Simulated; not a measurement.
**SmCu (Pm-3m): the cell at rest**

Task: relax SmCu (Pm-3m) tightly.

Calculated with an electronic-structure code; DFT LDA, scalar-relativistic, plane waves, PAW.

This is a report of a sequence of runs, with most program output left out.

In doubt: a part-filled 4f shell, where there is one, can sit in one of many states (steps 2, 3, 4, 6, 7, 8), so energies may not be the lowest and differences between runs may mislead; derivatives with an open 4f shell can jump between states (steps 2, 3, 4, 6, 7, 8), which bears on forces and vibrations; warnings of the run leave room for a lower electronic state (step 3), so energies may not be the lowest and differences between runs may mislead.

## 1. Starting point

It takes space group Pm-3m (No. 221, cubic). The conventional cell has a = 3.522 Å, b = 3.522 Å, c = 3.522 Å, α = 90.00°, β = 90.00°, γ = 90.00°. Nearest to Sm lie 8 Cu at 3.05 Å. Nearest to Cu lie 8 Sm at 3.05 Å. Farther neighbours are not listed.

## 2. A magnetic order at the starting cell, 2 atoms

Phonons depend on the magnetic state, so simple orders are compared first, at the starting cell. This run starts ferromagnetic.

The input, input.yaml:

```yaml
crystal:
  lattice:
    - [3.52157544, 0.0, 0.0]
    - [0.0, 3.52157544, 0.0]
    - [0.0, 0.0, 3.52157544]
  atoms:
    - { symbol: Sm, position: [0.5, 0.5, 0.5], spin: 5.0 }
    - { symbol: Cu, position: [0.0, 0.0, 0.0] }
kpoints:
  mp_grid: { grid: [8, 8, 8] }
hamiltonian:
  xc: lda
scf:
  occupations: { method: gaussian, width: 0.05 }
  max_iter: 100
output:
  forces: true
  stress: true
  eigenvalues: true
  populations: true
magnetization:
  spin_polarized: true
```

Started as:

```bash
> dft run input.yaml --threads 8 --pin off --max-ram 14336MiB --backend cpu --events-out ev --progress --plain --runs-dir out
```

Elapsed: 5.3 s, on 8 threads of Arm Neoverse N1, shared host; peak memory 0.43 GiB.

Numbers from this step:

| Quantity | Value |
| --- | --- |
| magnetization | 6.048 μB |
| absolute magnetization | 6.056 μB |
| site moments | 5.655, 0.08577 μB |
| pressure | -3.281 GPa |
| volume per atom | 21.84 Å³ |
| gap on the k-mesh | 0 eV |

The cell carries a net spin moment of 6.05 μB and an absolute one of 6.06 μB.

## 3. A magnetic order at the starting cell, 4 atoms

Phonons depend on the magnetic state, so simple orders are compared first, at the starting cell. This run starts antiferromagnetic, q = (0.5, 0.5, 0.5).

System of this step: SmCu (Pm-3m). Symmetry: Pm-3m, No. 221, cubic system. Conventional cell: a = 3.522 Å, b = 3.522 Å, c = 3.522 Å, α = 90.00°, β = 90.00°, γ = 90.00°. Nearest to Sm lie 8 Cu at 3.05 Å. Nearest to Cu lie 8 Sm at 3.05 Å. Farther neighbours are not listed.

input.yaml, the sections that differ from step 2:

```yaml
crystal:
  lattice:
    - [3.52157544, 3.52157544, 0.0]
    - [3.52157544, 0.0, 3.52157544]
    - [3.52157544, 0.0, -3.52157544]
  atoms:
    - { symbol: Sm, position: [0.5, 0.25, 0.75], spin: 5.0 }
    - { symbol: Sm, position: [0.5, 0.75, 0.25], spin: -5.0 }
    - { symbol: Cu, position: [0.0, 0.0, 0.0] }
    - { symbol: Cu, position: [0.0, 0.5, 0.5] }
# kpoints, hamiltonian, scf, output, magnetization: as in step 2
```

Run time: 20 s. Hardware: 8 threads; peak memory 0.64 GiB.

This step gave:

| Quantity | Value |
| --- | --- |
| absolute magnetization | 11.40 μB |
| site moments | 5.561, -5.561, -3.35e-8, -3.35e-8 μB |
| pressure | -3.510 GPa |

The cell carries a net spin moment of 0.00 μB and an absolute one of 11.40 μB, so the moments cancel.

## 4. A magnetic order at the starting cell, 4 atoms (run 2)

Phonons depend on the magnetic state, so simple orders are compared first, at the starting cell. This run starts antiferromagnetic, q = (0, 0, 0.5).

input.yaml, the sections that differ from step 3:

```yaml
crystal:
  lattice:
    - [3.52157544, 0.0, 0.0]
    - [0.0, 3.52157544, 0.0]
    - [0.0, 0.0, 7.04315088]
  atoms:
    - { symbol: Sm, position: [0.5, 0.5, 0.25], spin: 5.0 }
    - { symbol: Sm, position: [0.5, 0.5, 0.75], spin: -5.0 }
    - { symbol: Cu, position: [0.0, 0.0, 0.0] }
    - { symbol: Cu, position: [0.0, 0.0, 0.5] }
kpoints:
  mp_grid: { grid: [8, 8, 4] }
# hamiltonian, scf, output, magnetization: as in step 3
```

The job ended after 23 s (8 threads; peak memory 0.72 GiB).

The cell carries a net spin moment of 0.00 μB and an absolute one of 11.76 μB, so the moments cancel.

## 5. The orders compared

An antiferromagnetic start is carried into the relaxation if it ends more than 3 meV per atom below the ferromagnetic start.

Numbers from this step:

```
start carried on : antiferromagnetic, q = (0, 0, 0.5)
```

Orders, by row:

```csv
starting order,atoms,energy from the first start (meV/atom),largest moment (μB),gap on mesh (eV),net moment of the cell (μB),order kept
ferromagnetic,2,0,5.65,0,6.05,yes
"antiferromagnetic, q = (0.5, 0.5, 0.5)",4,17.5,5.56,0,0,yes
"antiferromagnetic, q = (0, 0, 0.5)",4,-6.4,5.61,0,0,yes
```

The start carried on is the antiferromagnetic, q = (0, 0, 0.5) one.

## 6. A coarse first look

First a cheap look: the gap decides the mesh and the occupations, the pressure tells how far the cell has to move.

Changes to input.yaml since step 4:

```diff
@@ -11,3 +11,3 @@
 kpoints:
-  mp_grid: { grid: [8, 8, 4] }
+  mp_grid: { grid: [6, 6, 4] }
 hamiltonian:
@@ -15,4 +15,4 @@
 scf:
-  occupations: { method: gaussian, width: 0.05 }
-  max_iter: 100
+  occupations: { method: gaussian, width: 0.1 }
+  lower_state_search: "off"
 output:
```

Elapsed: 6.2 s, on 8 threads; peak memory 0.65 GiB; 41 s of CPU time.

Numbers from this step:

| Property | Result |
| --- | --- |
| site moments | 5.612, -5.612, 1.38e-16, -1.25e-16 μB |
| pressure | -3.854 GPa |

The coarse mesh shows no gap and a pressure of -3.9 GPa.

## 7. Bringing the structure to rest

Harmonic phonons are second derivatives at a point where the forces vanish, and they are wanted at zero stress, so atoms and cell are relaxed first.

input.yaml, the sections that differ from step 6:

```yaml
crystal:
  lattice:
    - [3.52157544, 0.0, 0.0]
    - [0.0, 3.52157544, 0.0]
    - [0.0, 0.0, 7.04315088]
  atoms:
    - { symbol: Sm, position: [0.5, 0.5, 0.25], spin: 6.17 }
    - { symbol: Sm, position: [0.5, 0.5, 0.75], spin: -6.17 }
    - { symbol: Cu, position: [0.0, 0.0, 0.0] }
    - { symbol: Cu, position: [0.0, 0.0, 0.5] }
kpoints:
  mp_grid: { grid: [12, 12, 6] }
scf:
  occupations: { method: gaussian, width: 0.1 }
relax:
  adjacent_minimum: "off"
  f_tol: 0.005
  max_steps: 80
  cell: { stress_tol: 0.05 }
# hamiltonian, output, magnetization: as in step 6
```

Elapsed: 80 s, on 8 threads; peak memory 1.1 GiB.

Step by step:

```csv
step,energy less that of the first step (eV),largest force component (eV/Å),pressure (GPa),volume (Å³)
1,0.0000,0.0000,-3.73,87.35
2,-0.0756,0.0000,1.17,79.81
3,-0.0810,0.0000,-0.12,81.44
4,-0.0816,0.0000,-0.04,81.32
5,-0.0818,0.0000,0.00,81.25
6*,-0.0793,0.0000,-0.01,81.25
```

Relaxation steps marked * repeat the geometry before them on a plane-wave basis chosen anew for their cell, so energy and pressure can jump there.

Forces are held to the 16 operations that the run works with; a distortion that breaks them can't arise in this run.

| cell as run | before | after | change |
| --- | --- | --- | --- |
| a (Å) | 3.522 | 3.405 | -3.3 % |
| b (Å) | 3.522 | 3.405 | -3.3 % |
| c (Å) | 7.043 | 7.010 | -0.5 % |
| volume (Å³/atom) | 21.84 | 20.31 | -7.0 % |

Final coordinates:

```xyz
4
Lattice="3.4046 0.0000 0.0000 0.0000 3.4046 0.0000 0.0000 0.0000 7.0098" Properties=species:S:1:pos:R:3 pbc="T T T"
Sm    1.7023    1.7023    1.7524
Sm    1.7023    1.7023    5.2573
Cu    0.0000    0.0000    0.0000
Cu    0.0000    0.0000    3.5049
```

Numbers from this step:

| Property | Result |
| --- | --- |
| absolute magnetization | 11.74 μB |
| site moments | 5.583, -5.583, 6.65e-17, -5.26e-17 μB |
| pressure | -0.009329 GPa |
| volume per atom | 20.31 Å³ |

In this step the volume went from 21.84 to 20.31 Å³/atom.

## 8. Relaxing to small forces for the phonons

Phonons need a cell at rest on their own settings, so the relaxation is repeated with tight tolerances on forces and stress on the k mesh and occupations of the first response run.

input.yaml, the sections that differ from step 7:

```yaml
crystal:
  lattice:
    - [3.4046288042, 0.0, 0.0]
    - [0.0, 3.4046288042, 0.0]
    - [0.0, 0.0, 7.0097513955]
  atoms:
    - { symbol: Sm, position: [0.5, 0.5, 0.25], spin: 6.14 }
    - { symbol: Sm, position: [0.5, 0.5, 0.75], spin: -6.14 }
    - { symbol: Cu, position: [0.0, 0.0, 0.0] }
    - { symbol: Cu, position: [0.0, 0.0, 0.5] }
scf:
  occupations: { method: gaussian, width: 0.15 }
relax:
  adjacent_minimum: "off"
  f_tol: 0.001
  max_steps: 60
  cell: { stress_tol: 0.01 }
# kpoints, hamiltonian, output, magnetization: as in step 7
```

Run time: 52 s. Hardware: 8 threads; peak memory 1 GiB; 6.3 min of CPU time.

Little changed from the start: no atom moved by 0.005 Å and no cell edge by 0.1 %.

Numbers from this step:

| Item | Value |
| --- | --- |
| absolute magnetization | 11.73 μB |
| site moments | 5.580, -5.580, 9.78e-17, -8.42e-17 μB |
| pressure | -1.21e-4 GPa |
| volume per atom | 20.35 Å³ |

The forces vanish by symmetry and the pressure is 0.000 GPa, within the tolerances set. The cell now holds 20.35 Å³/atom. Within 0.01 Å the structure now has space group P4/mmm, not the Pm-3m of the start.

## 9. What came out

```
space group after relaxation (within 0.01 Å) : P4/mmm
lattice constant a                           : 3.407 Å
lattice constant b                           : 3.407 Å
lattice constant c                           : 3.507 Å
volume per atom                              : 20.4 Å³
```

In words: The forces vanish by symmetry and the pressure is 0.000 GPa, within the tolerances set. The cell now holds 20.35 Å³/atom. Within 0.01 Å the structure now has space group P4/mmm, not the Pm-3m of the start. The relaxation keeps the symmetry of its start, so it says nothing on stability against lower symmetry. The magnetic order is imposed (antiferromagnetic, q = (0, 0, 0.5), in the reciprocal basis of the primitive cell) and the runs use its cell of 4 atoms, a multiple of the chemical cell, so that Γ here also holds zone-boundary modes of the chemical cell; it can lower the symmetry of the database entry. The magnetic state is the one that the run reached from its starting moments; a lower one was not ruled out. The 4f shell is treated without a U, so valence and screening may be off. Spin-orbit coupling is left out, which can matter for the heavy elements here.

[Logs are printed without paths, hosts, clocks, repeated set-up lines and the standing remarks that a program may print on its own settings, such as how far it seeks lower states.]

[Hosts, paths, dates, database ids (printed as entryN), source tags and the programs' standing remarks are cut or masked in the printed files.]
